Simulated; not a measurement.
**V_F (site 1) in SnF4 (I4/mmm), charge 0**

One charge state (0) of a vacancy in SnF4 (I4/mmm), run in a cell of 40 host atoms with 1 F taken out.

Main program and level: unnamed code; plane-wave PAW DFT, LDA and PBE0 form with 0.391 exact exchange; relaxation and single points of a defect supercell.

## 1. The structure

The cell holds 39 atoms: 8 Sn and 31 F. Its edges and angles: a = 9.486 Å, b = 9.486 Å, c = 9.486 Å, α = 129.6°, β = 129.6°, γ = 74.1°. It derives from SnF4 (space group I4/mmm). Nearest the centre at fractional (0.376, 0.376, 0.500): Sn35 at 1.88 Å, F12 at 2.76 Å, F37 at 2.76 Å, F23 at 2.76 Å, F38 at 2.76 Å, F28 at 2.78 Å, F17 at 2.78 Å, F4 at 2.78 Å.

Coordinates:

```xyz
39
Lattice="-4.0413 4.0413 7.5705 4.0413 -4.0413 7.5705 4.0413 4.0413 -7.5705" Properties=species:S:1:pos:R:3 pbc="T T T"
Sn    0.0000    0.0000    0.0000
F     0.0000    0.0000    5.6882
F     0.0000    2.0207    0.0000
F     2.0207    0.0000    0.0000
F     0.0000    0.0000    1.8823
Sn    2.0207    2.0207   -3.7853
F     2.0207    4.0413   -3.7853
F     4.0413    2.0207   -3.7853
F     2.0207    2.0207   -1.9029
Sn    2.0207   -2.0207    3.7853
F     2.0207   -2.0207    9.4735
F     2.0207    0.0000    3.7853
F     4.0413   -2.0207    3.7853
F     2.0207   -2.0207    5.6676
Sn    4.0413    0.0000    0.0000
F     4.0413    0.0000    5.6882
F     4.0413    2.0207    0.0000
F     6.0620    0.0000    0.0000
F     4.0413    0.0000    1.8823
Sn   -2.0207    2.0207    3.7853
F    -2.0207    2.0207    9.4735
F    -2.0207    4.0413    3.7853
F     0.0000    2.0207    3.7853
F    -2.0207    2.0207    5.6676
Sn    0.0000    4.0413    0.0000
F     0.0000    4.0413    5.6882
F     0.0000    6.0620    0.0000
F     2.0207    4.0413    0.0000
F     0.0000    4.0413    1.8823
Sn    0.0000    0.0000    7.5705
F     0.0000    0.0000   13.2587
F     0.0000    2.0207    7.5705
F     2.0207    0.0000    7.5705
F     0.0000    0.0000    9.4529
Sn    2.0207    2.0207    3.7853
F     2.0207    2.0207    9.4735
F     2.0207    4.0413    3.7853
F     4.0413    2.0207    3.7853
F     2.0207    2.0207    5.6676
```

Screening for the image-charge correction: ε∞ = 2.56, ε0 = (12.48, 12.48, 4.33), from a response run on this crystal (DFPT, PBEsol) at that run's own cell.

The cell's shortest repeat is 8.1 Å.

The total moment is held at 1 μB.

## 2. The atoms on their starting sites, LDA

The electron count is odd, so at least one spin is unpaired; this run locks the moment at 1 μB.

File q0_M1.ideal/input.yaml:

```yaml
crystal:
  lattice:
    - [-2.02066583, 2.02066583, 3.78527086]
    - [2.02066583, -2.02066583, 3.78527086]
    - [2.02066583, 2.02066583, -3.78527086]
  atoms:
    - { symbol: Sn, position: [0.0, 0.0, 0.0] }
    - { symbol: F, position: [0.75136, 0.75136, 0.0] }
    - { symbol: F, position: [0.5, 0.0, 0.5] }
    - { symbol: F, position: [0.0, 0.5, 0.5] }
    - { symbol: F, position: [0.24864, 0.24864, 0.0] }
  supercell: [2, 2, 2]
  defects: [{ vacancy: 6 }]
basis:
  ecutwfc: 420
  xc_grid: 2
hamiltonian:
  xc: lda
kpoints:
  mp_grid: { grid: [1, 1, 1] }
magnetization:
  spin_polarized: true
  initial_magnetization: 1
  spin_locking: { lock_magnetization: hard }
scf:
  occupations: { method: fermi_dirac, width: 0.01 }
  max_iter: 60
output:
  forces: true
  charged_corrections:
    epsilon: 2.56
    static_epsilon: [12.48, 12.48, 4.33]
    defect_position: [0.37568, 0.37568, 0.5]
  eigenvalues: true
checkpoint:
  write: "../q0_M1.ideal.run"
  compress: false
  write_wavefunctions: false
  write_every: 100000
```

Run with:

```bash
dft run input.yaml --threads 4 --pin off --max-ram 9420MiB --backend cpu --events-out ev --progress --plain --runs-dir out
```

Numbers of over 12 decimals in the logs are rounded to 6 here.

What it wrote:

```text
[... repeated set-up lines and file paths are left out, and long positions are rounded to six places ...]
Engine: dft, aarch64-unknown-linux-gnu
Pseudopotentials: kind: paw
Pseudopotential: Sn, paw, valence charge 14, recommended cutoff 420 eV (normal), Sn.paw
Pseudopotential: F, paw, valence charge 7, recommended cutoff 420 eV (normal), F.paw
Functional definition: SPW92
  exchange = slater_x
  correlation = pw_c
Crystal: 39 atoms, lattice volume = 494.579 Å³
Basis set: ecut = 420 eV, 9669 PW (Γ), exchange–correlation on 128×128×128 points (8 copies of the dense FFT grid, shifted against one another)
Bands: 204, of which v1, the nominal top of the filled ones, is band 165 counted from 1 (164 counted from 0)
Symmetry: 8 space group operations
Space group: I4mm (ITA 107), of the structure as read, at distance tolerance 7.9e-5 Å
Magnetic group: BNS 107.227 (UNI 887), of the structure as read, at distance tolerance 7.9e-5 Å
k-points: 1
Non-local potential: Sn, projectors of the file, l = 0: 2, l = 1: 2, l = 2: 2, l = 3: 2
Non-local potential: F, projectors of the file, l = 0: 2, l = 1: 2, l = 2: 1
PAW form: soft (Blöchl's): semilocal exchange-correlation on the pseudo side does not see the compensation charge
PAW frozen core: Sn, regenerated for the run's functional, and the local potential with it (the file was generated under x = pbe(κ = 0.804, μ = 0.219515), c = pbe(β = 0.066725))
PAW frozen core: F, regenerated for the run's functional, and the local potential with it (the file was generated under x = pbe(κ = 0.804, μ = 0.219515), c = pbe(β = 0.066725))
PAW one-centre angular grid: Sn, 590 points (default); XC on 64 Gauss nodes
PAW one-centre angular grid: F, 110 points (default); XC on 64 Gauss nodes
Starting moments: Σ|m| = 1 μB on 39 of 39 sites
Initial wavefunctions: pseudopotential atomic-orbital guess
Functional: x = slater, c = lda
SCF iter   1: F=—  HF=-71659.554436 eV  |F-HF|=—  |Δ(HF+E_count)|=         —  Δρ=4.91e-2 (↑4.73e-2 ↓4.91e-2)  dr2=2.90e1  dr2_m=9.92e-2  M=1.000 μB ∫|m|=1.047 μB  β_m=0.30  ethr=3.10e-3  ⟨swp⟩=6.0  Hψ=1658  notcnv=0  defer=16
preconditioner: auto → Resta (q_TF=auto, 2.549 Å⁻¹)  ε∞=3.1  [insulator: Δε(μ)=1.597 eV  Ē_g=20.687 eV  σ=0.010 eV  W_gap=1.00  n_scr=130 (ndim 8)  ℏωp=30.3 eV  f_vac=0.052  D(μ)=0.00/eV (n_scr^D=0)  ε∞_Penn≈3.1]
spin=Collinear: Resta preconditioning applied to the charge; magnetization (m = ρ↑ − ρ↓) channel mixes plain (no charge-response kernel on spin).
SCF iter   2: F=—  HF=-71652.005260 eV  |F-HF|=—  |Δ(HF+E_count)|=    7.55e0  Δρ=2.94e-2 (↑2.80e-2 ↓2.94e-2)  dr2=1.08e1  dr2_m=4.90e-2  M=1.000 μB ∫|m|=1.053 μB  β_m=0.51  ethr=3.10e-3  ⟨swp⟩=2.5  Hψ=785  notcnv=0  defer=68
SCF iter   3: F=—  HF=-71647.227117 eV  |F-HF|=—  |Δ(HF+E_count)|=    4.78e0  Δρ=7.03e-3 (↑6.85e-3 ↓7.03e-3)  dr2=7.52e-1  dr2_m=3.50e-3  M=1.000 μB ∫|m|=1.063 μB  β_m=0.57  ethr=3.10e-3  ⟨swp⟩=2.5  Hψ=633  notcnv=0  defer=68
SCF iter   4: F=—  HF=-71646.794628 eV  |F-HF|=—  |Δ(HF+E_count)|=   4.32e-1  Δρ=1.62e-3 (↑1.61e-3 ↓1.62e-3)  dr2=4.66e-2  dr2_m=1.32e-4  M=1.000 μB ∫|m|=1.069 μB  β_m=0.64  ethr=2.29e-4  ⟨swp⟩=3.0  Hψ=748  notcnv=0  defer=68
SCF iter   5: F=—  HF=-71646.781010 eV  |F-HF|=—  |Δ(HF+E_count)|=   1.36e-2  Δρ=1.09e-3 (↑1.06e-3 ↓1.09e-3)  dr2=1.46e-2  dr2_m=1.70e-5  M=1.000 μB ∫|m|=1.070 μB  β_m=0.60  ethr=1.42e-5  ⟨swp⟩=3.0  Hψ=672  notcnv=0  defer=68
SCF iter   6: F=—  HF=-71646.778736 eV  |F-HF|=—  |Δ(HF+E_count)|=   2.27e-3  Δρ=2.74e-4 (↑2.74e-4 ↓2.73e-4)  dr2=1.22e-3  dr2_m=7.04e-6  M=1.000 μB ∫|m|=1.070 μB  β_m=0.77  ethr=4.45e-6  ⟨swp⟩=2.0  Hψ=656  notcnv=0  defer=68
SCF iter   7: F=—  HF=-71646.778905 eV  |F-HF|=—  |Δ(HF+E_count)|=   1.69e-4  Δρ=7.27e-5 (↑7.27e-5 ↓7.15e-5)  dr2=9.43e-5  dr2_m=1.74e-7  M=1.000 μB ∫|m|=1.070 μB  β_m=0.79  ethr=3.71e-7  ⟨swp⟩=2.0  Hψ=528  notcnv=0  defer=68
SCF iter   8: F=—  HF=-71646.779745 eV  |F-HF|=—  |Δ(HF+E_count)|=   8.39e-4  Δρ=4.60e-5 (↑4.59e-5 ↓4.60e-5)  dr2=3.02e-5  dr2_m=4.16e-8  M=1.000 μB ∫|m|=1.070 μB  β_m=0.75  ethr=2.87e-8  ⟨swp⟩=2.0  Hψ=661  notcnv=0  defer=68
SCF iter   9: F=—  HF=-71646.779744 eV  |F-HF|=—  |Δ(HF+E_count)|=   9.27e-7  Δρ=8.44e-6 (↑8.44e-6 ↓8.44e-6)  dr2=1.45e-6  dr2_m=2.49e-9  M=1.000 μB ∫|m|=1.070 μB  β_m=0.80  ethr=9.19e-9  ⟨swp⟩=2.0  Hψ=661  notcnv=0  defer=68
SCF iter  10: F=—  HF=-71646.779744 eV  |F-HF|=—  |Δ(HF+E_count)|=   3.37e-7  Δρ=5.24e-6 (↑5.24e-6 ↓5.16e-6)  dr2=3.91e-7  dr2_m=1.52e-9  M=1.000 μB ∫|m|=1.070 μB  β_m=0.74  ethr=4.42e-10  ⟨swp⟩=2.0  Hψ=645  notcnv=0  defer=68
SCF iter  11: F=-71646.779744 eV  HF=-71646.779744 eV  |F-HF|=2.92e-8  |Δ(HF+E_count)|=   1.64e-8  Δρ=2.34e-6 (↑2.31e-6 ↓2.34e-6)  dr2=7.82e-8  dr2_m=8.79e-11  M=1.000 μB ∫|m|=1.070 μB  ethr=3.04e-11  ⟨swp⟩=14.5  Hψ=2836  notcnv=0
SCF 1 converged in 11 iterations: F = -71646.779744 eV  dr2 = 7.82e-8
  greatest PAW one-centre occupation: 0.998 electrons in one spin orbital (limit 2), on the Sn atom at site 19 (counted from 0), in its partial waves of l = 2
SCF converged after 11 iterations
Stability checked in part: among states of this total moment the steps that led to this state did not find it unstable. No probe was made; neither looks for a lower state of another moment (fixed_total_moment; see scf.lower_state_search)
Magnetization: 1.0000 μB (165.0000 up, 164.0000 down)
Absolute magnetization: 1.0321 μB (∫|ρ↑−ρ↓|, with the PAW one-centre terms)
Spin contamination: 0.0006 ħ² per cell (⟨S²⟩ above its minimum at these occupations)
Per-site moments (μB) at R_I (Å): [(0.00198604, 0.776465), (0.00276335, 0.776465), (0.000828675, 0.833525), [... 36 left out ...]
Free energy (F): -71646.779744 eV
Harris-Foulkes:  -71646.779744 eV  (|F-HF|=2.92e-8)
Internal energy: -71646.779744 eV  (E = F + TS)
E sigma→0 (E₀):  -71646.779744 eV
Fermi energy:    5.230853 (↑ 5.869194, ↓ 4.126007) eV
--- Per-component energies (eV) ---
  E_band       = -2282.858244
  E_kinetic    = 7873.195277
  E_local      = -26383.349775  (includes V_loc(G=0)·N_el)
  E_nonlocal   = 2155.039019
  E_hartree    = 11507.973987
  E_xc         = -5406.346448
  E_vxc        = -3870.716593  (∫ρ·V_xc dr)
  E_paw        = -37872.547400  (= ΣΔE_a)
  E_vpaw       = -5073.035419  (= ΣTr[D̂ρ^β])
  E_aug_tail   = 0.062551  (compensation charges beyond the density's cutoff)
  E_ewald      = -23527.716945
  E_core_change = 6.909989  (= ΣΔE_core)
  E_smearing   = -0.000000  (= −TS)
  E_closure    = 0.000000  (closes the sum)
  Σ components = -71646.779744   (vs F -71646.779744, Δ=0.00e0)
--- Forces (eV/Å), atoms counted from 1 ---
  atom   1  Sn    -0.34468945    -0.34468945    -0.36723476
  atom   2  F     -0.02040489    -0.02040489    -0.01099173
  atom   3  F      0.16746590     0.00000000     0.16712411
  atom   4  F      0.00000000     0.16746590     0.16712411
  [... 7 atoms left out ...]
  atom  12  F      0.00000000    -0.33348446    -0.18786367
  [... 4 atoms left out ...]
  atom  17  F     -0.16746590    -0.00000000     0.16712411
  [... 5 atoms left out ...]
  atom  23  F     -0.33348446    -0.00000000    -0.18786367
  [... 4 atoms left out ...]
  atom  28  F      0.00000000    -0.16746590     0.16712411
  atom  29  F      0.17586812    -0.17586812     0.12237242
  [... 5 atoms left out ...]
  atom  35  Sn     0.00000000     0.00000000     0.25868622
  [... 1 atom left out ...]
  atom  37  F      0.00000000     0.33348446    -0.18786367
  atom  38  F      0.33348446     0.00000000    -0.18786367
  [... 1 atom left out ...]
  max |Σ_I F_I| component: 1.82e-5 eV/Å
--- Band table (eV) ---
  k-point 0 ↑: bands = ["-19.3185", "-19.2637", "-19.2637", "-19.2272", [... 196 left out ...] "16.5912", "16.8633", "16.9609", "17.0889"]
  k-point 0 ↓: bands = ["-19.3160", "-19.2611", "-19.2611", "-19.2227", [... 196 left out ...] "16.6326", "16.8809", "16.9793", "17.1178"]
```

The job ended after 5.4 s (4 threads of Arm Neoverse V2, shared host; peak memory 0.88 GiB; 21 s of CPU time).

Reading the cycles: dr2 is the Hartree energy of the density residual (eV), the measure of convergence; HF is the Harris–Foulkes estimate of the energy, which meets the free energy F at convergence.

The largest moments in the atoms' spheres: Sn35 0.07, F23 0.04, F12 0.04, F37 0.04, F38 0.04, F39 0.03 μB.

(Part 1 of 3 ends here.)

[Logs are printed without paths, hosts, clocks, repeated set-up lines and the standing remarks that a program may print on its own settings, such as how far it seeks lower states.]

[Hosts, paths, dates, database ids (printed as entryN), source tags and the programs' standing remarks are cut or masked in the printed files.]

[A defect's name tells the site on which it was built; relaxed atoms can leave that site.]

[For some hosts the program warned that the k-mesh of the response run may be too coarse for force constants and the static dielectric constant; such warnings are not shown here.]
